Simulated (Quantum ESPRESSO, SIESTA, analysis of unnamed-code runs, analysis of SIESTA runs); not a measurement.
# V_F in MgF2 (P4_2/mnm): how far do the levels depend on the basis, the mesh and the program? (SIESTA and Quantum ESPRESSO), part 5 of 6

Question: at which Fermi levels does V_F in MgF2 (P4_2/mnm) change its charge, and how much of the answer depends on the basis, the mesh and the program? The model is a cell of 72 host atoms with 1 F taken out.

SIESTA and Quantum ESPRESSO ; SIESTA numerical-orbital DFT, PBEsol, DZP basis, PseudoDojo 0.4.1 potentials converted to PSML; charged supercells in a uniform background, point-charge correction with alignment at far sites.

So far. Step 9 (SIESTA, PBEsol, TZP, mesh 300 Ry, energy shift 0.005 …): Against the first level the gap goes from 6.66 to 6.67 eV, and the level that moves most, (+1/0), from 5.17 to 5.14 eV. Step 10 (SIESTA, PBEsol, DZP, mesh 300 Ry, energy shift 0.005 …): Against the first level the gap goes from 6.66 to 6.66 eV, and the level that moves most, (+1/0), from 5.17 to 5.21 eV.

**11. SIESTA, PBEsol, DZP, mesh 180 Ry, energy shift 0.005 Ry, with orbitals at the vacancy, k = ¼**

Level of this step: SIESTA numerical-orbital DFT, PBEsol, DZP basis, PseudoDojo 0.4.1 potentials converted to PSML; single point of a defect supercell at fixed charge in a uniform background (SIESTA).

The real-space mesh goes from 300 to 180 Ry on the same structures. Too coarse a mesh makes energies depend on where atoms sit against the grid.

Input file defect.fdf:

```
SystemName                      Mg24F47
SystemLabel                     defect
NumberOfSpecies                 3
NumberOfAtoms                   72
%block ChemicalSpeciesLabel
  1   12 Mg
  2    9 F
  3   -9 F_ghost
%endblock ChemicalSpeciesLabel
LatticeConstant                 1.0 Ang
%block LatticeVectors
     9.236844000     0.000000000     0.000000000
     0.000000000     9.236844000     0.000000000
     0.000000000     0.000000000     9.294456000
%endblock LatticeVectors
AtomicCoordinatesFormat         Fractional
%block AtomicCoordinatesAndAtomicSpecies
     0.250094513     0.249066348     0.166417593  1
    -0.001278142     0.001173020    -0.000143311  1
     0.347847490     0.346126556    -0.000123730  2
[... 6 atom lines left out ...]
     0.403413763     0.098843393     0.499997525  2
[... 5 atom lines left out ...]
     0.403101536     0.097934533     0.835647186  2
[... 9 atom lines left out ...]
    -0.000041789     0.500465094     0.332943316  1
[... 21 atom lines left out ...]
     0.748757801     0.251111202     0.831817914  1
[... 13 atom lines left out ...]
     0.847603684     0.848892977     0.333220793  2
[... 5 atom lines left out ...]
     0.847508305     0.848888322     0.666710564  2
[... 3 atom lines left out ...]
     0.402068390     0.597931610     0.500000000  3
%endblock AtomicCoordinatesAndAtomicSpecies
%block kgrid.MonkhorstPack
    1   0   0  0.25
    0   1   0  0.25
    0   0   1  0.25
%endblock kgrid.MonkhorstPack
XC.Functional                   GGA
XC.Authors                      PBEsol
PAO.BasisSize                   DZP
PAO.EnergyShift                 0.005 Ry
Mesh.Cutoff                     180 Ry
NetCharge                       -1.0
OccupationFunction              FD
ElectronicTemperature           0.01 eV
MaxSCFIterations                150
SCF.MustConverge                true
SCF.Mixer.Method                Pulay
SCF.Mixer.Weight                0.2
SCF.Mixer.History               10
SCF.DM.Tolerance                1.0e-4
SCF.H.Tolerance                 1.0e-3 eV
WriteForces                     true
Charge.Mulliken                 end
SaveRho                         true
SaveElectrostaticPotential      true
Charge.Hirshfeld                end
Charge.Voronoi                  end
```

Started as:

```
$ OMP_NUM_THREADS=1 siesta defect.fdf > defect.out
```

What it wrote:

```text
Version         : 5.4.2

                           ***********************
                           *  WELCOME TO SIESTA  *
                           ***********************

[...]
reinit: Reading from file defect.fdf

reinit: -----------------------------------------------------------------------
reinit: System Name: Mg24F47
reinit: -----------------------------------------------------------------------
reinit: System Label: defect
reinit: -----------------------------------------------------------------------

initatom: Reading input for the pseudopotentials and atomic orbitals ----------
Species number:   1 Atomic number:   12 Label: Mg
Species number:   2 Atomic number:    9 Label: F
Species number:   3 Atomic number:   -9 Label: F_ghost (floating PAOs)

[... pseudopotential checks and orbital generation ...]

prinput: Basis input

PAO.BasisType split

%block ChemicalSpeciesLabel
    1   12 Mg                      # Species index, atomic number, species label
    2    9 F                       # Species index, atomic number, species label
    3   -9 F_ghost                 # Species index, atomic number, species label
%endblock ChemicalSpeciesLabel

%block PAO.Basis                 # Define Basis set
# WARNING: This information might be incomplete!
Mg                    4                    # Species label, number of l-shells
 n=2   0   1                         # n, l, Nzeta
   2.491
   1.000
 n=3   0   2                         # n, l, Nzeta
   7.764      5.512
   1.000      1.000
 n=2   1   1                         # n, l, Nzeta
   2.793
   1.000
 n=3   1   1                         # n, l, Nzeta
   7.764
   1.000
F                     2                    # Species label, number of l-shells
 n=2   0   2                         # n, l, Nzeta
[...]
(Free)E + p*V (eV/cell)   -70251.4749
Target enthalpy (eV/cell)   -70252.0470
[...]
siesta: Final energy (eV):
siesta:  Band Struct. =  -16515.435089
siesta:       Kinetic =   42941.718736
siesta:       Hartree =   22795.229490
siesta:         Exch. =  -11345.992089
siesta:         Corr. =    -757.369899
siesta:   Exch.-corr. =  -12103.361988
siesta:  Ion-electron =  -90437.108610
siesta:       Ion-ion =  -33448.524674
siesta:         Total =  -70252.047047
siesta:         Fermi =      -3.281262
[...]
siesta: Atomic forces (eV/Ang):
siesta:      1   -0.000785    0.010779   -0.122032
siesta:      2    0.027118   -0.026346    0.010004
siesta:      3    0.004285    0.011143    0.000756
[...]
siesta:     71    0.002300   -0.003763   -0.003309
siesta:     72   -0.010172    0.009562    0.000681
siesta: ----------------------------------------
siesta:    Tot   -0.170658    0.181832    0.001238
[...]
siesta: Stress tensor (static) (eV/Ang**3):
siesta:    -0.000522   -0.003142   -0.000102
siesta:    -0.003142   -0.000388   -0.000147
siesta:    -0.000102   -0.000147   -0.001254
[...]
siesta: Cell volume =        792.996360 Ang**3
[...]
siesta: Pressure (static):
siesta:                Solid            Molecule  Units
siesta:           0.00000786          0.00000308  Ry/Bohr**3
siesta:           0.00072150          0.00028234  eV/Ang**3
siesta:           1.15597433          0.45236115  kBar
[...]
mulliken: Qtot =      570.000

Mulliken Atomic Populations:
Atom #   charge [q] valence [e]  Species
     1     1.186698    8.813302  Mg
     2     1.189526    8.810474  Mg
     3    -0.601817    7.601817  F
     4    -0.604106    7.604106  F
     5    -0.603547    7.603547  F
[...]
7     1.210309    8.789691  Mg
[...]
66     1.186556    8.813444  Mg
    67     0.784633    9.215367  Mg
[...]
70    -0.589907    7.589907  F
    71    -0.601173    7.601173  F
    72     6.886431    0.113569  F_ghost
 Total     6.000000

[...]
Job completed
```

On the kept structures the largest force at this level is 0.13 eV/Å, so they are close to rest here too.

By state, in eV; the first energy still holds the atoms taken out or put in:

| charge | moment (μB) | energy over the host, electrons at the valence top | point-charge term | potential shift at far sites | its spread | correction |
| --- | --- | --- | --- | --- | --- | --- |
| −1 | 0 | 678.215 | 0.410 | 0.072 | 0.066 | 0.338 |
| 0 | 1 | 672.463 | 0.000 | - | - | 0.000 |
| +1 | 0 | 666.913 | 0.410 | -0.018 | 0.090 | 0.391 |

Against the first level the gap goes from 6.66 to 6.66 eV, and the level that moves most, (0/−1), from 6.08 to 6.09 eV.

[end of part 5 of 6]

[Logs are printed without paths, hosts, clocks, repeated set-up lines and the standing remarks that a program may print on its own settings, such as how far it seeks lower states.]

[Hosts, paths, dates, database ids (printed as entryN), source tags and the programs' standing remarks are cut or masked in the printed files.]

[For some hosts the program warned that the k-mesh of the response run may be too coarse for force constants and the static dielectric constant; such warnings are not shown here.]

[Charge tables in the logs are Mulliken or Hirshfeld populations, whose sizes and signs can differ; where basis functions stand at a vacancy, SIESTA counts their charge against the missing atom's valence.]

[In relaxation paths of CP2K, step 0 can be the structure after the first move, since the trajectory file begins there, and the last row can be the final structure solved once more.]

[This study's Quantum ESPRESSO runs used version 7.5.]
